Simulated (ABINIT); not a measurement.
# Quasiparticle gap of GaS (P6_3/mmc) in ABINIT

Aim: the G0W0 gap of GaS (P6_3/mmc) on PBE with spin-orbit coupling, step by step.

Main program and level: ABINIT 10.8.3; PBE and many-body steps on it, plane waves.

**Experimental background.**

- Gap 3.05 eV: direct gap; 77 K; bulk crystal (earlier work) (quoted in “Vapor-liquid-solid growth of highly-mismatched semiconductor nanowires with high-fidelity van der Waals layer stacking”, 2022, arxiv:2211.03366).

- Gap 2.52 eV: optical gap from photocurrent edge; photoconductivity spectroscopy; bulk crystal (thick flake, 300-350 nm, on Au electrodes) (“Growth and Liquid-Phase Exfoliation of GaSe1−xSx Crystals”, 2022, pmc:9605154).

- Gap 2.58 eV: indirect gap from Tauc plot; optical absorption, Tauc plot; 300 K; bulk crystal (layered crystal grown by chemical vapour transport with I2) (“Photoelectric Properties of GaS1−xSex (0 ≤ x ≤ 1) Layered Crystals”, 2024, pmc:11054839).

### 1. Starting point

The structure is hexagonal, space group P6_3/mmc (No. 194). The conventional cell has a = 3.585 Å, b = 3.585 Å, c = 15.500 Å, α = 90.00°, β = 90.00°, γ = 120.00°. Nearest to Ga lie 3 S at 2.34 Å and 1 Ga at 2.48 Å. Nearest to S lie 3 Ga at 2.34 Å. Farther neighbours and most contacts between anions are not listed.

Structure file:

```cif
data_structure
_symmetry_space_group_name_H-M 'P 1'
_symmetry_Int_Tables_number 1
_cell_length_a 3.5850
_cell_length_b 3.5850
_cell_length_c 15.5000
_cell_angle_alpha 90.000
_cell_angle_beta 90.000
_cell_angle_gamma 120.000
_cell_volume 172.52
loop_
_atom_site_label
_atom_site_type_symbol
_atom_site_fract_x
_atom_site_fract_y
_atom_site_fract_z
_atom_site_occupancy
Ga1 Ga 0.33333 0.66667 0.17000 1
Ga2 Ga 0.66667 0.33333 0.67000 1
Ga3 Ga 0.33333 0.66667 0.33000 1
Ga4 Ga 0.66667 0.33333 0.83000 1
S5 S 0.33333 0.66667 0.60000 1
S6 S 0.66667 0.33333 0.10000 1
S7 S 0.33333 0.66667 0.90000 1
S8 S 0.66667 0.33333 0.40000 1
```

The cell and positions come from the Crystallography Open Database and are kept as given unless a step says otherwise.

### 2. Ground state

This step: ABINIT 10.8.3; DFT, PBE with spin-orbit coupling, plane waves, norm-conserving pseudopotentials.

The ground-state density comes first.

File run.abi:

```
acell 3*1.0 Angstrom
rprim 
  3.585000000019 -0.000000000004 0.000000000000
  -1.792500000006 3.104701072586 0.000000000000
  0.000000000000 0.000000000000 15.500000000000
ntypat 2
znucl 31 16
natom 8
typat 1 1 1 1 2 2 2 2
xred 
  0.333333333333 0.666666666667 0.170000000000
  0.666666666667 0.333333333333 0.670000000000
  0.333333333333 0.666666666667 0.330000000000
  0.666666666667 0.333333333333 0.830000000000
  0.333333333333 0.666666666667 0.600000000000
  0.666666666667 0.333333333333 0.100000000000
  0.333333333333 0.666666666667 0.900000000000
  0.666666666667 0.333333333333 0.400000000000
pp_dirpath "pseudos"
pseudos "Ga.upf, S.upf"
ecut 45
nspinor 2
ngkpt 6 6 1
nshiftk 1
shiftk 0 0 0
kptopt 1
chksymbreak 0
nband 124
occopt 1
tolvrs 1e-08
nstep 60
prtwf 0
optforces 0
optstress 0
indata_prefix "in"
outdata_prefix "out"
tmpdata_prefix "tmp"
```

On the command line:

```bash
$ OMP_NUM_THREADS=1 mpirun -n 7 abinit run.abi > log
```

Numbers of over 12 decimals in the logs are rounded to 6 here.

The log of the run:

```text
.Version 10.8.3 of ABINIT. v10.8.2 released Aug 2026.

 Symmetries : space group P6_3/m m c (#194); Bravais hP (primitive hexag.)
================================================================================
 Values of the parameters that define the memory need of the present run
     intxc =       0    ionmov =       0      iscf =       7    lmnmax =      14
     lnmax =      14     mgfft =     180  mpssoang =       5    mqgrid =    8846
     natom =       8  nloc_mem =       1    nspden =       1   nspinor =       2
    nsppol =       1      nsym =      24    n1xccc =    2501    ntypat =       2
    occopt =       1   xclevel =       2
-    mband =         124        mffmem =           1         mkmem =           1
       mpw =       16842          nfft =      364500          nkpt =           7
================================================================================
  Rough estimation (10% accuracy) of disk space for files :
================================================================================

--------------------------------------------------------------------------------
------------- Echo of variables that govern the present computation ------------
--------------------------------------------------------------------------------
 -outvars: echo values of preprocessed input variables --------
            acell      1.8897261259E+00  1.8897261259E+00  1.8897261259E+00 Bohr

      chksymbreak           0
             ecut      4.50000000E+01 Hartree
-          fftalg         312

              ixc     -101130
              kpt      0.00000000E+00  0.00000000E+00  0.00000000E+00
                       1.66666667E-01  0.00000000E+00  0.00000000E+00
                       3.33333333E-01  0.00000000E+00  0.00000000E+00
                       5.00000000E-01  0.00000000E+00  0.00000000E+00
                       1.66666667E-01  1.66666667E-01  0.00000000E+00
                       3.33333333E-01  1.66666667E-01  0.00000000E+00
                       3.33333333E-01  3.33333333E-01  0.00000000E+00
         kptrlatt        6    0    0      0    6    0      0    0    1
          kptrlen      2.92907550E+01
P           mkmem           1
            natom           8
            nband         124
            ngfft          45      45     180
             nkpt           7
          nspinor           2
            nstep          60
             nsym          24
           ntypat           2
              occ      1.000000  1.000000  1.000000  1.000000  1.000000  1.000000
                       1.000000  1.000000  1.000000  1.000000  1.000000  1.000000
                       1.000000  1.000000  1.000000  1.000000  1.000000  1.000000
                       1.000000  1.000000  1.000000  1.000000  1.000000  1.000000
                       1.000000  1.000000  1.000000  1.000000  1.000000  1.000000
                       1.000000  1.000000  1.000000  1.000000  1.000000  1.000000
                       1.000000  1.000000  1.000000  1.000000  1.000000  1.000000
                       1.000000  1.000000  1.000000  1.000000  1.000000  1.000000
                       1.000000  1.000000  1.000000  1.000000  1.000000  1.000000
   [... 10 further rows ...]
                       0.000000  0.000000  0.000000  0.000000  0.000000  0.000000
                       0.000000  0.000000  0.000000  0.000000
        optforces           0
        optstress           0
            prtwf           0
            rprim      3.5850000000E+00 -4.0000000000E-12  0.0000000000E+00
                      -1.7925000000E+00  3.1047010726E+00  0.0000000000E+00
                       0.0000000000E+00  0.0000000000E+00  1.5500000000E+01
          spgroup         194

           tolvrs      1.00000000E-08

             xred      3.3333333333E-01  6.6666666667E-01  1.7000000000E-01
                       6.6666666667E-01  3.3333333333E-01  6.7000000000E-01
                       3.3333333333E-01  6.6666666667E-01  3.3000000000E-01
[...]
znucl       31.00000   16.00000

================================================================================

 chkinp: Checking input parameters for consistency.

================================================================================
== DATASET  1 ==================================================================
-   mpi_nproc: 7, omp_nthreads: 1 (-1 if OMP is not activated)

--- !DatasetInfo
iteration_state: {dtset: 1, }
dimensions: {natom: 8, nkpt: 7, mband: 124, nsppol: 1, nspinor: 2, nspden: 1, mpw: 16842, }
cutoff_energies: {ecut:  45.0, pawecutdg:  -1.0, }
electrons: {nelect:   1.08000000E+02, charge:   0.00000000E+00, occopt:   1.00000000E+00, tsmear:   1.00000000E-02, }

 Real(R)+Recip(G) space primitive vectors, cartesian coordinates (Bohr,Bohr^-1):
 R(1)=  6.7746682  0.0000000  0.0000000  G(1)=  0.1476087  0.0852219  0.0000000
 R(2)= -3.3873341  5.8670347  0.0000000  G(2)=  0.0000000  0.1704439  0.0000000
 R(3)=  0.0000000  0.0000000 29.2907550  G(3)=  0.0000000  0.0000000  0.0341405
 Unit cell volume ucvol=  1.1642259E+03 bohr^3
 Angles (23,13,12)=  9.00000000E+01  9.00000000E+01  1.20000000E+02 degrees

 getcut: wavevector=  0.0000  0.0000  0.0000  ngfft=  45  45 180
         ecut(hartree)=     45.000   => boxcut(ratio)=   2.03503

--- Pseudopotential description ------------------------------------------------
[...]
tolerances: {tolvrs: 1.00E-08, }

     iter   Etot(hartree)      deltaE(h)  residm     vres2
 ETOT  1  -1011.3165041380    -1.011E+03 4.470E-01 1.140E+05
 ETOT  2  -1017.6777025522    -6.361E+00 1.089E-01 3.150E+05
 ETOT  3  -1035.1307500450    -1.745E+01 4.094E-02 2.485E+04
 ETOT  4  -1036.3357394625    -1.205E+00 2.494E-02 1.449E+04
 ETOT  5  -1036.8847755488    -5.490E-01 1.766E-02 6.972E+03
 ETOT  6  -1037.2142189584    -3.294E-01 1.036E-02 2.972E+03
 ETOT  7  -1037.3719363786    -1.577E-01 4.261E-03 8.626E+02
 ETOT  8  -1037.4337438239    -6.181E-02 5.109E-03 3.205E+01
 ETOT  9  -1037.4344677240    -7.239E-04 1.072E-03 7.129E+00
 ETOT 10  -1037.4350595158    -5.918E-04 1.320E-03 1.151E-03
 ETOT 11  -1037.4350599011    -3.853E-07 2.720E-04 2.598E-03
 ETOT 12  -1037.4350600436    -1.425E-07 1.590E-04 1.078E-04
 ETOT 13  -1037.4350600540    -1.036E-08 1.359E-04 4.554E-06
 ETOT 14  -1037.4350600542    -2.569E-10 8.188E-05 3.966E-08
 ETOT 15  -1037.4350600541     1.100E-10 9.414E-05 4.949E-09

 At SCF step   15       vres2   =  4.95E-09 < tolvrs=  1.00E-08 =>converged.

--- !ResultsGS
iteration_state: {dtset: 1, }
comment   : Summary of ground state results
lattice_vectors:
- [  6.7746682,  -0.0000000,   0.0000000, ]
- [ -3.3873341,   5.8670347,   0.0000000, ]
- [  0.0000000,   0.0000000,  29.2907550, ]
lattice_lengths: [   6.77467,    6.77467,   29.29075, ]
lattice_angles: [ 90.000,  90.000, 120.000, ] # degrees, (23, 13, 12)
lattice_volume:   1.1642259E+03
convergence: {deltae:  1.100E-10, res2:  4.949E-09, residm:  9.414E-05, diffor:  0.000E+00, }
etotal    :  -1.03743506E+03
entropy   :   0.00000000E+00
fermie    :   1.66626967E-01
cartesian_stress_tensor: null
pressure_GPa: null
xred      :
- [  3.3333E-01,   6.6667E-01,   1.7000E-01, Ga]
- [  6.6667E-01,   3.3333E-01,   6.7000E-01, Ga]
- [  3.3333E-01,   6.6667E-01,   3.3000E-01, Ga]
- [  6.6667E-01,   3.3333E-01,   8.3000E-01, Ga]
- [  3.3333E-01,   6.6667E-01,   6.0000E-01,  S]
- [  6.6667E-01,   3.3333E-01,   1.0000E-01,  S]
- [  3.3333E-01,   6.6667E-01,   9.0000E-01,  S]
- [  6.6667E-01,   3.3333E-01,   4.0000E-01,  S]
cartesian_forces: null
force_length_stats: {min: null, max: null, mean: null, }

 Integrated electronic density in atomic spheres:
 ------------------------------------------------
 Atom  Sphere_radius  Integrated_density
[...]
================================================================================

 ----iterations are completed or convergence reached----

 Mean square residual over all n,k,spin=   41.272E-08; max=  94.138E-06
 reduced coordinates (array xred) for    8 atoms
[...]
0.666666666667      0.333333333333      0.830000000000
       0.333333333333      0.666666666667      0.600000000000
       0.666666666667      0.333333333333      0.100000000000
       0.333333333333      0.666666666667      0.900000000000
       0.666666666667      0.333333333333      0.400000000000
 rms dE/dt=  0.0000E+00; max dE/dt=  0.0000E+00; dE/dt below (all hartree)
    1       0.000000000000      0.000000000000      0.000000000000
    2       0.000000000000      0.000000000000      0.000000000000
    3       0.000000000000      0.000000000000      0.000000000000
    4       0.000000000000      0.000000000000      0.000000000000
    5       0.000000000000      0.000000000000      0.000000000000
    6       0.000000000000      0.000000000000      0.000000000000
    7       0.000000000000      0.000000000000      0.000000000000
[...]
cartesian coordinates (angstrom) at end:
[...]
5      2.33e-12     2.069801     9.300000
    6      1.792500     1.034900     1.550000
    7      2.33e-12     2.069801    13.950000
    8      1.792500     1.034900     6.200000
 length scales=  1.889726125908  1.889726125908  1.889726125908 bohr
              =  1.000000000000  1.000000000000  1.000000000000 angstroms
 prteigrs : about to open file out_EIG
 Fermi (or HOMO) energy (hartree) =   0.16663   Average Vxc (hartree)=  -0.35160
 Eigenvalues (hartree) for nkpt=   7  k points:
 kpt#   1, nband=124, wtk=  0.02778, kpt=  0.0000  0.0000  0.0000 (reduced coord)
  -5.11779   -5.11779   -5.11779   -5.11779   -5.11775   -5.11775   -5.11775   -5.11775
  -3.39499   -3.39499   -3.39495   -3.39495   -3.39488   -3.39488   -3.39481   -3.39481
  -3.26227   -3.26227   -3.26224   -3.26224   -3.26222   -3.26222   -3.26219   -3.26219
  -3.26115   -3.26115   -3.26112   -3.26112   -3.26083   -3.26083   -3.26075   -3.26075
  -0.38894   -0.38894   -0.38880   -0.38880   -0.38785   -0.38785   -0.38783   -0.38783
  -0.38747   -0.38747   -0.38747   -0.38747   -0.38660   -0.38660   -0.38643   -0.38643
  -0.37220   -0.37220   -0.37218   -0.37218   -0.37216   -0.37216   -0.37204   -0.37204
  -0.37104   -0.37104   -0.37094   -0.37094   -0.37031   -0.37031   -0.36961   -0.36961
  -0.36945   -0.36945   -0.36941   -0.36941   -0.36620   -0.36620   -0.36596   -0.36596
  -0.35553   -0.35553   -0.34844   -0.34844   -0.34460   -0.34460   -0.33712   -0.33712
  -0.08863   -0.08863   -0.07180   -0.07180   -0.00428   -0.00428    0.03853    0.03853
   0.10549    0.10549    0.10810    0.10810    0.10830    0.10830    0.10946    0.10946
   0.11137    0.11137    0.11210    0.11210    0.11284    0.11284    0.11384    0.11384
   0.11549    0.11549    0.16663    0.16663    0.22698    0.22698    0.25273    0.25273
   0.27096    0.27096    0.27861    0.27861    0.33464    0.33464    0.33877    0.33877
   0.33945    0.33945    0.34379    0.34379
 prteigrs : prtvol=0 or 1, do not print more k-points.

--- !EnergyTerms
iteration_state     : {dtset: 1, }
comment             : Components of total free energy in Hartree
kinetic             :  4.96731145990769E+02
hartree             :  5.25111252569219E+02
xc                  : -1.16081239016669E+02
Ewald energy        : -3.98467321363981E+02
psp_core            :  1.14597086693621E+01
local_psp           : -1.32544662771261E+03
non_local_psp       : -2.30741979190205E+02
total_energy        : -1.03743506005411E+03
total_energy_eV     : -2.82300461242550E+04
band_energy         : -1.37012916556297E+02

== END DATASET(S) ==============================================================
================================================================================

 -outvars: echo values of variables after computation  --------
           etotal     -1.0374350601E+03
            nband         124
             nkpt           7
          spgroup         194
 [... the other variables as echoed above ...]

 Calculation completed.
```

Wall time 16 min (7 MPI ranks of Intel Xeon 6975P-C (Granite Rapids), shared host); peak memory 1.7 GiB.

This step gave:

| Quantity | Value |
| --- | --- |
| total energy | -28230.0461 eV |
| gap | 1.579 eV |
| k of the valence top | 0, 0, 0 |
| k of the conduction bottom | 0.5, 0, 0 |
| least direct gap | 1.642 eV |

The gap is indirect, with the least direct gap 0.06 eV higher.

[end of part 1 of 2]

[Paths, hosts, dates, memory and timing lines, banners, echoed tables and standing remarks are left out of the program output.]

[Logs are printed without paths, hosts, clocks, repeated set-up lines and the standing remarks that a program may print on its own settings, such as how far it seeks lower states.]

[Runs of the session that timed out or met a known fault of the program may be left out.]

[Hosts, paths, dates, database ids (printed as entryN), source tags and the programs' standing remarks are cut or masked in the printed files.]

[G0W0 gaps are taken among the corrected bands and points alone; a level outside them can change the order at an edge.]

[Where the unnamed code stands beside ABINIT at settings called matched, ABINIT's density can come from a denser mesh and the files from another edition; pairs whose starting gaps differed by over 0.03 eV were left out, so agreement reads better than it is.]
